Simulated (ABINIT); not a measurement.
## A GW chain in ABINIT: AgBr (Fm-3m)

How does a plane-wave GW calculation on AgBr (Fm-3m) run from the first input to the gap?

Program: ABINIT 10.8.3. Level of theory: PBE and many-body steps on it, plane waves. Results are calculated unless marked as measured.

This is a report of a sequence of runs, with most program output left out.

The database entry behind the starting cell differs from later determinations by our own check (about 0.6 % short of the room-temperature cell), so it need not match the best structure at ambient conditions.

### 1. The structure

The structure is cubic, space group Fm-3m (No. 225). The conventional cell has a = 5.740 Å, b = 5.740 Å, c = 5.740 Å, α = 90.00°, β = 90.00°, γ = 90.00°. Nearest to Ag lie 6 Br at 2.87 Å. Nearest to Br lie 6 Ag at 2.87 Å. Farther neighbours and most contacts between anions are not listed.

The cell and positions come from the Crystallography Open Database and are kept as given unless a step says otherwise.

### 2. Ground state

This step: ABINIT 10.8.3; DFT, PBE with spin-orbit coupling, plane waves, norm-conserving pseudopotentials.

The ground-state density comes first.

run.abi

```
acell 3*1.0 Angstrom
rprim 
  -0.000000000000 2.870150000000 2.870150000000
  2.870150000000 0.000000000000 2.870150000000
  2.870150000000 2.870150000000 0.000000000000
ntypat 2
znucl 47 35
natom 2
typat 1 2
xred 
  0.000000000000 0.000000000000 0.000000000000
  0.500000000000 0.500000000000 0.500000000000
pp_dirpath "pseudos"
pseudos "Ag.upf, Br.upf"
ecut 37
nspinor 2
ngkpt 6 6 6
nshiftk 1
shiftk 0 0 0
kptopt 1
chksymbreak 0
nband 36
occopt 1
tolvrs 1e-10
nstep 60
prtwf 0
optforces 0
optstress 0
indata_prefix "in"
outdata_prefix "out"
tmpdata_prefix "tmp"
```

Launch:

```sh
OMP_NUM_THREADS=1 mpirun -n 4 abinit run.abi > log
```

Wall time 63 s (4 MPI ranks of Arm Neoverse V1, shared host); peak memory 0.42 GiB.

Numbers from this step:

- total energy: -4646.6663 eV
- gap: 0.5878 eV
- k of the valence top: 0.5, 0, 0
- k of the conduction bottom: 0, 0, 0
- least direct gap: 2.426 eV

The gap is indirect, with the least direct gap 1.84 eV higher.

### 3. Bands along the symmetry lines

Levels along a band path, at the cheap level, show where the edges lie and whether the meshes to come will hold them.

run.abi

```
acell 3*1.0 Angstrom
rprim 
  -0.000000000000 2.870150000000 2.870150000000
  2.870150000000 0.000000000000 2.870150000000
  2.870150000000 2.870150000000 0.000000000000
ntypat 2
znucl 47 35
natom 2
typat 1 2
xred 
  0.000000000000 0.000000000000 0.000000000000
  0.500000000000 0.500000000000 0.500000000000
pp_dirpath "pseudos"
pseudos "Ag.upf, Br.upf"
ecut 37
nspinor 2
iscf -2
irdden 1
kptopt 0
nkpt 26
kpt 
  0.00000000 0.00000000 0.00000000
  0.12500000 0.00000000 0.12500000
  0.25000000 0.00000000 0.25000000
  0.37500000 0.00000000 0.37500000
  0.50000000 0.00000000 0.50000000
  0.53125000 0.06250000 0.53125000
  0.56250000 0.12500000 0.56250000
  0.59375000 0.18750000 0.59375000
  0.62500000 0.25000000 0.62500000
  0.37500000 0.37500000 0.75000000
  0.28125000 0.28125000 0.56250000
  0.18750000 0.18750000 0.37500000
  0.09375000 0.09375000 0.18750000
  0.00000000 0.00000000 0.00000000
  0.12500000 0.12500000 0.12500000
  0.25000000 0.25000000 0.25000000
  0.37500000 0.37500000 0.37500000
  0.50000000 0.50000000 0.50000000
  0.50000000 0.43750000 0.56250000
  0.50000000 0.37500000 0.62500000
  0.50000000 0.31250000 0.68750000
  0.50000000 0.25000000 0.75000000
  0.50000000 0.18750000 0.68750000
  0.50000000 0.12500000 0.62500000
  0.50000000 0.06250000 0.56250000
  0.50000000 0.00000000 0.50000000
istwfk *1
nband 42
nbdbuf 6
tolwfr 1e-08
nstep 40
prtwf 0
prtvol 0
indata_prefix "in"
outdata_prefix "out"
tmpdata_prefix "tmp"
```

The job ended after 52 s (4 MPI ranks; peak memory 0.43 GiB).

Numbers from this step:

* gap: 0.5878 eV
* k of the valence top: 0.5, 0.5, 0.5
* k of the conduction bottom: 0, 0, 0
* least direct gap: 2.426 eV

The gap is 0.588 eV, as in the run before at this level.

Electronic bands along the path, in eV, zero at the top of the highest filled band:

| point | band 23 | band 24 | band 25 | band 26 | band 27 | band 28 | band 29 | band 30 |
| --- | --- | --- | --- | --- | --- | --- | --- | --- |
| Γ | -1.84 | -1.84 | -1.84 | -1.84 | 0.59 | 0.59 | 9.81 | 9.81 |
| halfway | -1.78 | -1.78 | -1.68 | -1.68 | 3.20 | 3.20 | 6.60 | 6.60 |
| X | -2.29 | -2.29 | -2.18 | -2.18 | 1.52 | 1.52 | 6.98 | 6.98 |
| halfway | -2.09 | -2.09 | -2.02 | -2.02 | 1.93 | 1.93 | 6.98 | 6.98 |
| U | -2.01 | -2.01 | -1.27 | -1.27 | 2.88 | 2.88 | 6.74 | 6.74 |
| jump to K | -2.01 | -2.01 | -1.27 | -1.27 | 2.88 | 2.88 | 6.74 | 6.74 |
| halfway | -1.84 | -1.84 | -0.28 | -0.28 | 3.70 | 3.70 | 6.38 | 6.38 |
| Γ | -1.84 | -1.84 | -1.84 | -1.84 | 0.59 | 0.59 | 9.81 | 9.81 |
| halfway | -0.92 | -0.92 | -0.76 | -0.76 | 2.79 | 2.79 | 7.06 | 7.06 |
| L | -0.14 | -0.14 | 0.00 | 0.00 | 3.64 | 3.64 | 6.51 | 6.51 |
| halfway | -1.26 | -1.26 | -0.68 | -0.68 | 4.41 | 4.41 | 5.16 | 5.16 |
| W | -2.18 | -2.18 | -1.58 | -1.58 | 3.70 | 3.70 | 7.04 | 7.04 |
| halfway | -2.25 | -2.25 | -1.81 | -1.81 | 2.37 | 2.37 | 7.07 | 7.07 |
| X | -2.29 | -2.29 | -2.18 | -2.18 | 1.52 | 1.52 | 6.98 | 6.98 |

### 4. Empty states on the mesh, 4×4×4 mesh, 228 bands

The sums over transitions need many empty states on a uniform mesh; this step solves for them.

run.abi

```
acell 3*1.0 Angstrom
rprim 
  -0.000000000000 2.870150000000 2.870150000000
  2.870150000000 0.000000000000 2.870150000000
  2.870150000000 2.870150000000 0.000000000000
ntypat 2
znucl 47 35
natom 2
typat 1 2
xred 
  0.000000000000 0.000000000000 0.000000000000
  0.500000000000 0.500000000000 0.500000000000
pp_dirpath "pseudos"
pseudos "Ag.upf, Br.upf"
ecut 37
nspinor 2
ngkpt 4 4 4
nshiftk 1
shiftk 0 0 0
kptopt 1
chksymbreak 0
iscf -2
irdden 1
istwfk *1
nband 228
nbdbuf 20
tolwfr 1e-09
nstep 60
prtvol 0
indata_prefix "in"
outdata_prefix "out"
tmpdata_prefix "tmp"
```

Wall time 3.2 min (4 MPI ranks); peak memory 0.59 GiB.

Numbers from this step:

```
gap                                                           : 0.5878 eV
k of the valence top                                          : 0.5, 0, 0
k of the conduction bottom                                    : 0, 0, 0
least direct gap                                              : 2.426 eV
k points computed                                             : 8
lowest point of the top converged band, above the valence top : 80.6965 eV
```

On this mesh the gap is 0.588 eV.

### 5. Screening, 4×4×4 mesh, 208 bands, screening to 149.7 eV

The RPA dielectric matrix is built and inverted for each q.

This step: RPA screening on PBE with spin-orbit coupling, plane waves, norm-conserving pseudopotentials.

Edit run.abi of step 4 so:

```diff
@@ -21,10 +21,11 @@
 chksymbreak 0
-iscf -2
-irdden 1
 istwfk *1
-nband 228
-nbdbuf 20
-tolwfr 1e-09
-nstep 60
-prtvol 0
+occopt 1
+irdwfk 1
+optdriver 3
+nband 208
+ecuteps 5.5
+inclvkb 0
+awtr 1
+symchi 1
 indata_prefix "in"
```

Elapsed: 4.1 min, on 4 MPI ranks; peak memory 2.5 GiB.

This step gave:

| Property | Result |
| --- | --- |
| ε∞ with local fields, on this mesh, along the program's q direction | 6.862 |
| the same without local fields | 7.400 |
| plasma frequency | 27.53 eV |
| plane waves in the screening matrix | 181 |

Local fields lower ε∞ by 7 %. On a Γ-centred mesh this coarse the value itself is usually too large, while a short band sum pulls it down.

### 6. Self-energy, 4×4×4 mesh, 208 bands, screening to 149.7 eV

The self-energy is evaluated for the states that the input lists, and the levels follow from it, in one-shot runs by the linearised quasiparticle equation.

This step: G0W0 on PBE with spin-orbit coupling, plane waves, norm-conserving pseudopotentials.

Edit run.abi of step 5 so:

```diff
@@ -24,8 +24,17 @@
 irdwfk 1
-optdriver 3
+optdriver 4
 nband 208
+gwcalctyp 0
+ecutsigx 37
+symsigma 0
+nkptgw 2
+kptgw 
+  0.5000000000 0.0000000000 0.0000000000
+  0.0000000000 0.0000000000 0.0000000000
+bdgw 
+  23 30
+  23 32
 ecuteps 5.5
-inclvkb 0
-awtr 1
-symchi 1
+irdscr 1
+ppmodel 1
 indata_prefix "in"
```

Elapsed: 4.4 min, on 4 MPI ranks; peak memory 2.1 GiB.

Numbers from this step:

| Property | Result |
| --- | --- |
| G0W0 gap on the points computed | 1.504 eV |
| starting gap on the mesh | 0.5878 eV |
| k of the valence top | 0.5, 0, 0 |
| k of the conduction bottom | 0, 0, 0 |
| Z at the valence top | 0.8 |
| Z at the conduction bottom | 0.826 |
| least direct G0W0 gap on the computed points | 3.54 eV |

The gap on the mesh goes from 0.59 eV to 1.50 eV, a correction of +0.92 eV.

Limits: finite bands, cutoff and mesh; screening head approximate; d shell near the gap, gap tends to lie low; coarse k mesh. v1 is the top filled band, c1 the lowest empty one. Levels before and after the correction, in eV, zero at the valence-band top of each column:

|  | conduction bottom | valence top |
| --- | --- | --- |
| Kohn-Sham | 0.59 | 0.00 |
| G0W0 | 1.50 | 0.00 |

```csv
,level,energy (eV)
Kohn-Sham,(0.5 0 0) v3,-0.145
Kohn-Sham,(0.5 0 0) v2-v1,0.000
Kohn-Sham,(0.5 0 0) c1-c2,3.644
Kohn-Sham,(0.5 0 0) c3,6.513
Kohn-Sham,Γ v3-v1,-1.838
Kohn-Sham,Γ c1-c2,0.588
Kohn-Sham,Γ c3,9.812
G0W0,(0.5 0 0) v3,-0.135
G0W0,(0.5 0 0) v2-v1,0.000
G0W0,(0.5 0 0) c1-c2,4.384
G0W0,(0.5 0 0) c3,7.940
G0W0,Γ v3-v1,-2.042
G0W0,Γ c1-c2,1.504
G0W0,Γ c3,10.891
```

### 7. Where the time went

Times are wall times on 4 MPI ranks of Arm Neoverse V1, shared host, good to a factor of about two.

```csv
step,time,share,memory (GiB)
ground state,63 s,8 %,0.42
bands along the symmetry lines,52 s,6 %,0.43
empty states on the mesh,3.2 min,24 %,0.59
screening,4.1 min,30 %,2.5
self-energy,4.4 min,32 %,2.1
```

### 8. Summary of results

```yaml
pbe_gap: 0.59 eV, indirect
g0w0_gap_on_the_mesh: 1.50 eV
gw_settings: 4×4×4 mesh, 208 bands, screening to 149.7 eV, Godby-Needs plasmon pole
known_limits: not at the basis limit; screening head approximate; d shell near the gap, gap tends to lie low; coarse k mesh
```

**Reading.** G0W0 moves the gap on the mesh from 0.59 eV to 1.50 eV (+0.92 eV), with Z of 0.80 and 0.83 at the edges. Local fields lower the RPA ε∞ on this mesh from 7.40 to 6.86; a Γ-centred mesh this coarse tends to raise both, most where the direct gap is narrow, while a short band sum lowers them. Only 2 of the mesh's irreducible points were corrected, so a valley elsewhere could overtake. Bands and cutoff are finite, so the gap is not at the basis limit. The miss can reach some tenths of an eV and take either sign; the mesh is an error of its own. In the G0W0 run levels were corrected at 2 k points alone, so a gap called «on the mesh» is the least over those, and an edge elsewhere would be missed. The 4×4×4 mesh is coarse for this cell, which bears on the long-range parts of exchange and screening. The long-wavelength limit of the screening leaves out the non-local commutator, which shifts ε∞. A d shell, filled or nearly so, lies near the gap. One-shot GW converges very slowly in bands there, not always from below, and on a semilocal start the gap tends to come out low; starts rich in exact exchange can overshoot instead.

[Paths, hosts, dates, memory and timing lines, banners, echoed tables and standing remarks are left out of the program output.]

[Logs are printed without paths, hosts, clocks, repeated set-up lines and the standing remarks that a program may print on its own settings, such as how far it seeks lower states.]

[Runs of the session that timed out or met a known fault of the program may be left out.]

[Hosts, paths, dates, database ids (printed as entryN), source tags and the programs' standing remarks are cut or masked in the printed files.]

[G0W0 gaps are taken among the corrected bands and points alone; a level outside them can change the order at an edge.]

[Where the unnamed code stands beside ABINIT at settings called matched, ABINIT's density can come from a denser mesh and the files from another edition; pairs whose starting gaps differed by over 0.03 eV were left out, so agreement reads better than it is.]
